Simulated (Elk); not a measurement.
**Cost against accuracy in the optics of SrCl2**

Aim: to see which settings the spectrum of SrCl2 depends on, and what each costs.

Main program and level: Elk 11.2.3 (patched build); DFT, LDA, all-electron APW+lo, Dirac cores, scalar-relativistic bands, independent-particle optical response without local fields.

## (1) Starting point

The structure is cubic, space group Fm-3m (No. 225). The conventional cell has a = 6.977 Å, b = 6.977 Å, c = 6.977 Å, α = 90.00°, β = 90.00°, γ = 90.00°. Nearest to Sr lie 8 Cl at 3.02 Å. Cl has 4 Sr at 3.02 Å nearest. Farther neighbours and most contacts between anions are not listed.

As a file:

```cif
data_structure
_symmetry_space_group_name_H-M 'P 1'
_symmetry_Int_Tables_number 1
_cell_length_a 4.9333
_cell_length_b 4.9333
_cell_length_c 4.9333
_cell_angle_alpha 60.000
_cell_angle_beta 60.000
_cell_angle_gamma 60.000
_cell_volume 84.90
loop_
_atom_site_label
_atom_site_type_symbol
_atom_site_fract_x
_atom_site_fract_y
_atom_site_fract_z
_atom_site_occupancy
Sr1 Sr 0.00000 0.00000 0.00000 1
Cl2 Cl 0.75000 0.75000 0.75000 1
Cl3 Cl 0.25000 0.25000 0.25000 1
```

## (2) Ground state

The self-consistent density comes first; it also tells whether there is a gap, which decides the occupations and the need for a Drude term.

This step: DFT, LDA, all-electron APW+lo, Dirac cores, scalar-relativistic bands, ground state (Elk 11.2.3 (patched build)).

Contents of elk.in:

```
tasks
  0
  120

xctype
  3

nempty
  9

lorbcnd
  .true.

rgkmax
  7.0

swidth
  0.0018375

maxscl
  100

epsengy
  1e-05

sppath
  './'

avec
  0.000000000000 6.592026126838 6.592026126838
  6.592026126838 0.000000000000 6.592026126838
  6.592026126838 6.592026126838 0.000000000000

atoms
  2
  'Sr.in'
  1
  0.000000000000 0.000000000000 0.000000000000   0.000 0.000 0.000
  'Cl.in'
  2
  0.750000000000 0.750000000000 0.750000000000   0.000 0.000 0.000
  0.250000000000 0.250000000000 0.250000000000   0.000 0.000 0.000

ngridk
  6 6 6
```

The run is started by

```sh
$ OMP_NUM_THREADS=4 elk
```

Numbers of over 12 decimals in the logs are rounded to 6 here.

The program printed:

```text
┌─────────────────────────┐
│ Elk code version 11.2.3 │
└─────────────────────────┘

All units are atomic (Hartree, Bohr, etc.)

┌─────────────────────────────────────────────────┐
│ Ground-state run starting from atomic densities │
└─────────────────────────────────────────────────┘

Lattice vectors :
   0.000000000       6.592026127       6.592026127
   6.592026127       0.000000000       6.592026127
   6.592026127       6.592026127       0.000000000

Reciprocal lattice vectors :
 -0.4765746666      0.4765746666      0.4765746666
[...]
valence                     :    24.00000000
 interstitial                :    4.750476109
 muffin-tins (core leakage)
  species : 1 (Sr)
[...]
species : 2 (Cl)
   atom 1                    :    15.66320135     (  0.7712203052E-05)
   atom 2                    :    15.66320135     (  0.7712203052E-05)
 total in muffin-tins        :    67.24952389
 total calculated charge     :    72.00001205
 total charge                :    72.00000000
 error                       :   0.1205248864E-04

┌──────────────────────────────┐
│ Self-consistent loop stopped │
└──────────────────────────────┘

Wrote STATE.OUT
[key lines of the parts left out:]
total energy                :     -4096.8596762229
```

Wall time 9.8 s (4 threads of Arm Neoverse N1, shared host); peak memory 0.1 GiB.

This step gave:

| Item | Value |
| --- | --- |
| total energy | -4097 Ha |
| Fermi energy | 1.863 eV |
| DOS at the Fermi level | 2.00e-9 states/eV/cell |
| gap on the k-mesh | 4.890 eV |
| direct gap on the mesh | 5.188 eV |

There is a gap, 4.89 eV on this mesh (points off the mesh can give less), so no carriers' term is needed.

## (3) Independent particles

The spectrum is a sum over vertical transitions between filled and empty bands at the fixed density, so many empty bands are needed.

This step: DFT, LDA, all-electron APW+lo, Dirac cores, scalar-relativistic bands, independent-particle optical response without local fields (Elk 11.2.3 (patched build)).

Changes to elk.in since step 2:

```diff
@@ -1,4 +1,6 @@
 tasks
-  0
-  120
+  121
+
+optcomp
+  1 1
 
@@ -17,9 +19,7 @@
 swidth
-  0.0018375
+  0.0055124
 
-maxscl
-  100
-
-epsengy
-  1e-05
+wplot
+  400 100 0
+  0.0 0.58799
```

The run is started by

```sh
$ OMP_NUM_THREADS=4 elk
```

The program printed:

```text
┌─────────────────────────────────┐
│ Elk code version 11.2.3 started │
└─────────────────────────────────┘

┌────────────────────┐
│ Current task : 121 │
└────────────────────┘

Info(dielectric):
 dielectric tensor written to EPSILON_ij.OUT
 optical conductivity written to SIGMA_ij.OUT
 for components
  i = 1, j = 1

┌──────────────────┐
│ Elk code stopped │
└──────────────────┘
```

Run time: 0.73 s. Hardware: 4 threads; peak memory 0.04 GiB.

Numbers from this step:

* electronic dielectric constant ε∞, mean over x, y and z (by symmetry where fewer were run): 3.215

The Im ε, E ∥ x has structure finer than the step of the table below, so its rows give means over 0.5 eV, whole bins alone (the curve runs from 0 to 16.0 eV). Peaks (eV: height): 7.44: 8.37, 9.40: 4.18.

Sum at mesh points, not converged in k; values under the direct gap are tails of Lorentzian lines. The Im ε, E ∥ x by photon energy; means over each step:

| photon energy (eV) | Im ε, E ∥ x |
| --- | --- |
| 0.5 | 0.00433 |
| 1.0 | 0.00889 |
| 1.5 | 0.0139 |
| 2.0 | 0.0198 |
| 2.5 | 0.0270 |
| 3.0 | 0.0362 |
| 3.5 | 0.0491 |
| 4.0 | 0.0685 |
| 4.5 | 0.104 |
| 5.0 | 0.226 |
| 5.5 | 0.451 |
| 6.0 | 1.42 |
| 6.5 | 2.17 |
| 7.0 | 4.42 |
| 7.5 | 7.25 |
| 8.0 | 5.18 |
| 8.5 | 4.13 |
| 9.0 | 3.26 |
| 9.5 | 3.70 |
| 10.0 | 3.16 |
| 10.5 | 2.14 |
| 11.0 | 1.99 |
| 11.5 | 1.94 |
| 12.0 | 1.78 |
| 12.5 | 2.05 |
| 13.0 | 1.78 |
| 13.5 | 1.35 |
| 14.0 | 1.36 |
| 14.5 | 1.54 |
| 15.0 | 1.35 |
| 15.5 | 1.20 |

## (4) RPA with local fields

Local fields let the induced charge screen the field inside the cell, which as a rule lowers ε, most along directions where the density is uneven.

This step: DFT, LDA, all-electron APW+lo, Dirac cores, scalar-relativistic bands, RPA, optical limit (Elk 11.2.3 (patched build)).

Changes to elk.in since step 3:

```diff
@@ -1,3 +1,9 @@
 tasks
-  121
+  320
+
+fxctype
+  1
+
+gmaxrf
+  2.0
```

The run is started by

```sh
$ OMP_NUM_THREADS=4 elk
```

The program printed:

```text
┌─────────────────────────────────┐
│ Elk code version 11.2.3 started │
└─────────────────────────────────┘

┌────────────────────┐
│ Current task : 320 │
└────────────────────┘

Info(tddftlr):
 Dielectric tensor written to EPSILON_TDDFT_ij.OUT
 Inverse written to EPSINV_TDDFT_ij.OUT
 Macroscopic part written to EPSM_TDDFT_ij.OUT
 for components
  i = 1, j = 1

 Faraday angle parameters Δδ and Δβ written to FARADAY.OUT
 MOKE Kerr angle written to KERR_TDDFT.OUT
 Magnetic linear dichroism (MLD) spectrum written to MLD.OUT

 Note that the q-vector is zero and therefore the head of the
 tensor is a 3 × 3 matrix and the wings are 3 × ngrf matrices

┌──────────────────┐
│ Elk code stopped │
└──────────────────┘
```

It took 2.2 min on 4 threads; peak memory 0.15 GiB; 8.3 min of CPU time.

This step gave:

* electronic dielectric constant ε∞, mean over x, y and z (by symmetry where fewer were run): 2.790

The runs together. The Im ε by photon energy; read off at these points:

| photon energy (eV) | base run | RPA with local fields |
| --- | --- | --- |
| 0.00 | 0 | - |
| 0.50 | 0.00432 | 0.00333 |
| 1.00 | 0.00887 | 0.00684 |
| 1.50 | 0.0139 | 0.0107 |
| 2.00 | 0.0197 | 0.0152 |
| 2.50 | 0.0269 | 0.0207 |
| 3.00 | 0.0361 | 0.0278 |
| 3.50 | 0.0488 | 0.0377 |
| 4.00 | 0.0680 | 0.0527 |
| 4.50 | 0.102 | 0.0797 |
| 5.00 | 0.202 | 0.167 |
| 5.50 | 0.382 | 0.315 |
| 6.00 | 1.68 | 1.49 |
| 6.50 | 2.44 | 1.76 |
| 7.00 | 4.89 | 3.43 |
| 7.50 | 8.10 | 5.84 |
| 8.00 | 5.24 | 3.97 |
| 8.50 | 4.25 | 3.75 |
| 9.00 | 3.10 | 2.26 |
| 9.40 | 4.18 | 3.11 |
| 9.50 | 3.80 | 3.08 |
| 10.00 | 3.40 | 2.84 |
| 10.50 | 2.11 | 1.93 |
| 11.00 | 1.86 | 1.43 |
| 11.16 | 2.38 | 1.72 |
| 11.50 | 1.94 | 1.57 |
| 12.00 | 1.76 | 1.30 |
| 12.50 | 2.15 | 1.37 |
| 13.00 | 1.61 | 1.21 |
| 13.50 | 1.29 | 1.13 |
| 14.00 | 1.43 | 0.979 |
| 14.50 | 1.57 | 0.993 |
| 15.00 | 1.30 | 0.955 |
| 15.50 | 1.20 | 1.02 |

ε∞ goes from 3.21 to 2.79, at 14 times the base run's time with the bands' step included (this step alone took 2.2 min, against 0.73 s).

## (5) Bootstrap kernel

The bootstrap kernel takes its long-range strength from the dielectric function itself, with no typed parameter.

This step: DFT, LDA, all-electron APW+lo, Dirac cores, scalar-relativistic bands, linear-response TDDFT with the bootstrap kernel, optical limit (Elk 11.2.3 (patched build)).

Changes to elk.in since step 4:

```diff
@@ -4,3 +4,3 @@
 fxctype
-  1
+  210
```

The run is started by

```sh
$ OMP_NUM_THREADS=4 elk
```

The program printed:

```text
┌─────────────────────────────────┐
│ Elk code version 11.2.3 started │
└─────────────────────────────────┘

┌────────────────────┐
│ Current task : 320 │
└────────────────────┘
Info(tddftlr): done 10 bootstrap iterations
 head of matrix v⁻¹⸍² f_xc v⁻¹⸍² :   0.2343753741
  multiplied by -4π gives α :   -2.945247814

Info(tddftlr):
 Dielectric tensor written to EPSILON_TDDFT_ij.OUT
 Inverse written to EPSINV_TDDFT_ij.OUT
 Macroscopic part written to EPSM_TDDFT_ij.OUT
 for components
  i = 1, j = 1

 Faraday angle parameters Δδ and Δβ written to FARADAY.OUT
 MOKE Kerr angle written to KERR_TDDFT.OUT
 Magnetic linear dichroism (MLD) spectrum written to MLD.OUT

 Note that the q-vector is zero and therefore the head of the
 tensor is a 3 × 3 matrix and the wings are 3 × ngrf matrices

┌──────────────────┐
│ Elk code stopped │
└──────────────────┘
```

Elapsed: 2.3 min, on 4 threads; peak memory 0.16 GiB; 8.4 min of CPU time.

This step gave:

```
electronic dielectric constant ε∞, mean over x, y and z (by symmetry where fewer were run) : 3.251
```

The Im ε has structure finer than the step of the table below, so its rows give means over 0.5 eV, whole bins alone (the curve runs from 0.0400 to 16.0 eV). Peaks (eV: height): RPA with local fields 7.48: 5.86, 9.44: 3.16; bootstrap kernel 5.92: 4.19, 6.92: 8.67, 7.28: 8.29.

The runs together. The Im ε by photon energy; means over each step:

| photon energy (eV) | RPA with local fields | bootstrap kernel |
| --- | --- | --- |
| 0.5 | 0.00334 | 0.00532 |
| 1.0 | 0.00685 | 0.0110 |
| 1.5 | 0.0107 | 0.0173 |
| 2.0 | 0.0152 | 0.0249 |
| 2.5 | 0.0208 | 0.0346 |
| 3.0 | 0.0279 | 0.0478 |
| 3.5 | 0.0379 | 0.0672 |
| 4.0 | 0.0531 | 0.0992 |
| 4.5 | 0.0813 | 0.164 |
| 5.0 | 0.190 | 0.444 |
| 5.5 | 0.377 | 1.07 |
| 6.0 | 1.22 | 3.43 |
| 6.5 | 1.58 | 4.73 |
| 7.0 | 3.00 | 7.58 |
| 7.5 | 5.18 | 5.99 |
| 8.0 | 4.06 | 3.60 |
| 8.5 | 3.57 | 2.82 |
| 9.0 | 2.46 | 2.27 |
| 9.5 | 2.85 | 2.42 |
| 10.0 | 2.64 | 2.17 |
| 10.5 | 1.99 | 1.56 |
| 11.0 | 1.59 | 1.37 |
| 11.5 | 1.55 | 1.33 |
| 12.0 | 1.26 | 1.13 |
| 12.5 | 1.32 | 1.27 |
| 13.0 | 1.34 | 1.24 |
| 13.5 | 1.15 | 0.999 |
| 14.0 | 0.917 | 0.877 |
| 14.5 | 0.989 | 0.971 |
| 15.0 | 0.991 | 0.973 |
| 15.5 | 0.991 | 1.00 |

Against “RPA with local fields”: ε∞ goes from 2.79 to 3.25, at about the same cost with the bands' step included (this step alone took 2.3 min, against 2.2 min).

## (6) Ground state with PBE

The potential changes, so the ground state is converged anew from the last density.

This step: DFT, PBE, all-electron APW+lo, Dirac cores, scalar-relativistic bands, ground state (Elk 11.2.3 (patched build)).

Changes to elk.in since step 5:

```diff
@@ -1,15 +1,7 @@
 tasks
-  320
-
-fxctype
-  210
-
-gmaxrf
-  2.0
-
-optcomp
-  1 1
+  1
+  120
 
 xctype
-  3
+  20
 
@@ -25,7 +17,9 @@
 swidth
-  0.0055124
+  0.0018375
 
-wplot
-  400 100 0
-  0.0 0.58799
+maxscl
+  100
+
+epsengy
+  1e-05
```

The run is started by

```sh
$ OMP_NUM_THREADS=4 elk
```

The program printed:

```text
           :     -207.42272530352
 exchange                    :     -158.31685264431
 correlation                 :     -3.222733
 electron entropic           :    -0.41077462258850E-11
 total energy                :     -4101.3576513028

Density of states at Fermi energy :   0.5440164646E-07
 (states/Hartree/unit cell)

Estimated indirect band gap :   0.1798967499
 from k-point 13 to k-point 1
Estimated direct band gap   :   0.1908155181
 at k-point 13

Charges :
 core                        :    48.00000000
[...]
valence                     :    24.00000000
 interstitial                :    4.667985734
 muffin-tins (core leakage)
  species : 1 (Sr)
[...]
species : 2 (Cl)
   atom 1                    :    15.70571833     (  0.1521996926E-04)
   atom 2                    :    15.70571833     (  0.1521996926E-04)
 total in muffin-tins        :    67.33201427
 total calculated charge     :    71.99999238
 total charge                :    72.00000000
 error                       :   0.7623321693E-05

┌──────────────────────────────┐
│ Self-consistent loop stopped │
└──────────────────────────────┘

Wrote STATE.OUT
[key lines of the parts left out:]
total energy                :     -4103.1228476950
```

It took 12 s on 4 threads; peak memory 0.12 GiB; 35 s of CPU time.

Numbers from this step:

```
total energy           : -4103 Ha
Fermi energy           : 2.082 eV
gap on the k-mesh      : 5.373 eV
direct gap on the mesh : 5.564 eV
```

With PBE the gap on the mesh is 5.37 eV, against 4.89 eV in the first ground state.

## (7) Functional PBE

Another local or semilocal functional on the same cell shows how much of the result is the choice of functional.

This step: DFT, PBE, all-electron APW+lo, Dirac cores, scalar-relativistic bands, independent-particle optical response without local fields (Elk 11.2.3 (patched build)).

Changes to elk.in since step 6:

```diff
@@ -1,4 +1,6 @@
 tasks
-  1
-  120
+  121
+
+optcomp
+  1 1
 
@@ -17,9 +19,7 @@
 swidth
-  0.0018375
+  0.0055124
 
-maxscl
-  100
-
-epsengy
-  1e-05
+wplot
+  400 100 0
+  0.0 0.58799
```

The run is started by

```sh
$ OMP_NUM_THREADS=4 elk
```

The program printed:

```text
┌─────────────────────────────────┐
│ Elk code version 11.2.3 started │
└─────────────────────────────────┘

Info(readinput): the functional depends on the density's gradient
 muffin-tin radial points multiplied by    2.00000
 (not where nrmtscf is given)

┌────────────────────┐
│ Current task : 121 │
└────────────────────┘

Info(dielectric):
 dielectric tensor written to EPSILON_ij.OUT
 optical conductivity written to SIGMA_ij.OUT
 for components
  i = 1, j = 1

┌──────────────────┐
│ Elk code stopped │
└──────────────────┘
```

It took 0.84 s on 4 threads; peak memory 0.04 GiB.

Read-outs, printed or worked out from the files:

* electronic dielectric constant ε∞, mean over x, y and z (by symmetry where fewer were run): 3.056

The Im ε has structure finer than the step of the table below, so its rows give means over 0.5 eV, whole bins alone (the curve runs from 0 to 16.0 eV). Peaks (eV: height): base run 7.44: 8.37, 9.40: 4.18; functional PBE 7.76: 7.90, 9.64: 4.16.

The runs together. The Im ε by photon energy; means over each step:

| photon energy (eV) | base run | functional PBE |
| --- | --- | --- |
| 0.5 | 0.00433 | 0.00364 |
| 1.0 | 0.00889 | 0.00745 |
| 1.5 | 0.0139 | 0.0116 |
| 2.0 | 0.0198 | 0.0164 |
| 2.5 | 0.0270 | 0.0221 |
| 3.0 | 0.0362 | 0.0293 |
| 3.5 | 0.0491 | 0.0387 |
| 4.0 | 0.0685 | 0.0521 |
| 4.5 | 0.104 | 0.0728 |
| 5.0 | 0.226 | 0.111 |
| 5.5 | 0.451 | 0.240 |
| 6.0 | 1.42 | 0.546 |
| 6.5 | 2.17 | 1.56 |
| 7.0 | 4.42 | 2.58 |
| 7.5 | 7.25 | 5.87 |
| 8.0 | 5.18 | 6.10 |
| 8.5 | 4.13 | 4.81 |
| 9.0 | 3.26 | 3.17 |
| 9.5 | 3.70 | 3.76 |
| 10.0 | 3.16 | 3.37 |
| 10.5 | 2.14 | 2.20 |
| 11.0 | 1.99 | 1.76 |
| 11.5 | 1.94 | 2.09 |
| 12.0 | 1.78 | 1.89 |
| 12.5 | 2.05 | 1.89 |
| 13.0 | 1.78 | 1.95 |
| 13.5 | 1.35 | 1.69 |
| 14.0 | 1.36 | 1.31 |
| 14.5 | 1.54 | 1.48 |
| 15.0 | 1.35 | 1.50 |
| 15.5 | 1.20 | 1.34 |

ε∞ goes from 3.21 to 3.06, at 1.3 times the base run's time with the bands' step included (this step alone took 0.84 s, against 0.73 s).

## (8) Ground state with TB-mBJ

This step: DFT, mBJ, all-electron APW+lo, Dirac cores, scalar-relativistic bands, ground state (Elk 11.2.3 (patched build)).

Changes to elk.in since step 7:

```diff
@@ -1,9 +1,10 @@
 tasks
-  121
-
-optcomp
-  1 1
+  1
+  120
 
 xctype
-  20
+  100 208 12
+
+metagga
+  .true.
 
@@ -19,7 +20,9 @@
 swidth
-  0.0055124
+  0.0018375
 
-wplot
-  400 100 0
-  0.0 0.58799
+maxscl
+  100
+
+epsengy
+  1e-05
```

The run is started by

```sh
$ OMP_NUM_THREADS=4 elk
```

The program printed:

```text
000
 electron entropic           :    -0.41239743315284E-11
 total energy                :     -3937.1897099845

Density of states at Fermi energy :   0.5439666864E-07
 (states/Hartree/unit cell)

Estimated indirect band gap :   0.1981267790
 from k-point 13 to k-point 1
Estimated direct band gap   :   0.2050102344
 at k-point 13

Charges :
 core                        :    48.00000000
 valence                     :    24.00000000
 interstitial                :    4.665140665
 muffin-tins (core leakage)
  species : 1 (Sr)
[...]
interstitial                :    4.318566329
 muffin-tins (core leakage)
  species : 1 (Sr)
[...]
species : 2 (Cl)
   atom 1                    :    15.88264909     (  0.1479555330E-04)
   atom 2                    :    15.88264909     (  0.1479555330E-04)
 total in muffin-tins        :    67.68143367
 total calculated charge     :    72.00000476
 total charge                :    72.00000000
 error                       :   0.4758474887E-05

Tran-Blaha '09 constant c :    1.363186501

┌──────────────────────────────┐
│ Self-consistent loop stopped │
└──────────────────────────────┘

Wrote STATE.OUT
[key lines of the parts left out:]
total energy                :     -3940.8818203306
```

Elapsed: 65 s, on 4 threads; peak memory 0.24 GiB; 3.1 min of CPU time.

This step gave:

```
Fermi energy           : 2.447 eV
gap on the k-mesh      : 7.511 eV
direct gap on the mesh : 7.511 eV
```

With TB-mBJ the gap on the mesh is 7.51 eV, against 4.89 eV in the first ground state.

## (9) Functional TB-mBJ

TB-mBJ opens gaps towards measured values at semilocal cost, and tends to narrow the bands.

This step: DFT, mBJ, all-electron APW+lo, Dirac cores, scalar-relativistic bands, independent-particle optical response without local fields (Elk 11.2.3 (patched build)).

Changes to elk.in since step 8:

```diff
@@ -1,4 +1,6 @@
 tasks
-  1
-  120
+  121
+
+optcomp
+  1 1
 
@@ -20,9 +22,7 @@
 swidth
-  0.0018375
+  0.0055124
 
-maxscl
-  100
-
-epsengy
-  1e-05
+wplot
+  400 100 0
+  0.0 0.58799
```

The run is started by

```sh
$ OMP_NUM_THREADS=4 elk
```

The program printed:

```text
┌─────────────────────────────────┐
│ Elk code version 11.2.3 started │
└─────────────────────────────────┘

Info(readinput): parameters set by metagga option
 lmaxi : 2
 gmaxvr :    16.00000000
 nrmtscf :    3.000000000
 msmgmt : 4
 epspot :    1000000.000
 epsengy :   0.1000000000E-05
 rminall :   0.1000000000E-04

┌────────────────────┐
│ Current task : 121 │
└────────────────────┘

Info(dielectric):
 dielectric tensor written to EPSILON_ij.OUT
 optical conductivity written to SIGMA_ij.OUT
 for components
  i = 1, j = 1

┌──────────────────┐
│ Elk code stopped │
└──────────────────┘
```

Elapsed: 1 s, on 4 threads; peak memory 0.08 GiB; 3.6 s of CPU time.

Read-outs, printed or worked out from the files:

| Item | Value |
| --- | --- |
| electronic dielectric constant ε∞, mean over x, y and z (by symmetry where fewer were run) | 2.521 |

TB-mBJ gaps from this build of Elk lie 0.1 to 0.25 eV off published all-electron values in test cases.

The Im ε has structure finer than the step of the table below, so its rows give means over 0.5 eV, whole bins alone (the curve runs from 0 to 16.0 eV). Peaks (eV: height): base run 7.44: 8.37, 9.40: 4.18; functional TB-mBJ 9.24: 5.77, 13.24: 2.48.

The runs together. The Im ε by photon energy; means over each step:

| photon energy (eV) | base run | functional TB-mBJ |
| --- | --- | --- |
| 0.5 | 0.00433 | 0.00180 |
| 1.0 | 0.00889 | 0.00365 |
| 1.5 | 0.0139 | 0.00562 |
| 2.0 | 0.0198 | 0.00777 |
| 2.5 | 0.0270 | 0.0102 |
| 3.0 | 0.0362 | 0.0130 |
| 3.5 | 0.0491 | 0.0163 |
| 4.0 | 0.0685 | 0.0204 |
| 4.5 | 0.104 | 0.0255 |
| 5.0 | 0.226 | 0.0324 |
| 5.5 | 0.451 | 0.0419 |
| 6.0 | 1.42 | 0.0559 |
| 6.5 | 2.17 | 0.0786 |
| 7.0 | 4.42 | 0.121 |
| 7.5 | 7.25 | 0.228 |
| 8.0 | 5.18 | 0.830 |
| 8.5 | 4.13 | 2.28 |
| 9.0 | 3.26 | 4.77 |
| 9.5 | 3.70 | 5.18 |
| 10.0 | 3.16 | 3.93 |
| 10.5 | 2.14 | 3.26 |
| 11.0 | 1.99 | 2.47 |
| 11.5 | 1.94 | 1.96 |
| 12.0 | 1.78 | 1.43 |
| 12.5 | 2.05 | 1.90 |
| 13.0 | 1.78 | 2.12 |
| 13.5 | 1.35 | 2.20 |
| 14.0 | 1.36 | 2.13 |
| 14.5 | 1.54 | 1.98 |
| 15.0 | 1.35 | 1.65 |
| 15.5 | 1.20 | 1.58 |

ε∞ goes from 3.21 to 2.52, at 6.2 times the base run's time with the bands' step included (this step alone took 1 s, against 0.73 s).

[end of part 1 of 2]

[Machine, clock and banner lines and Python warnings are left out of the logs.]

[Logs are printed without paths, hosts, clocks, repeated set-up lines and the standing remarks that a program may print on its own settings, such as how far it seeks lower states.]

[Hosts, paths, dates, database ids (printed as entryN), source tags and the programs' standing remarks are cut or masked in the printed files.]
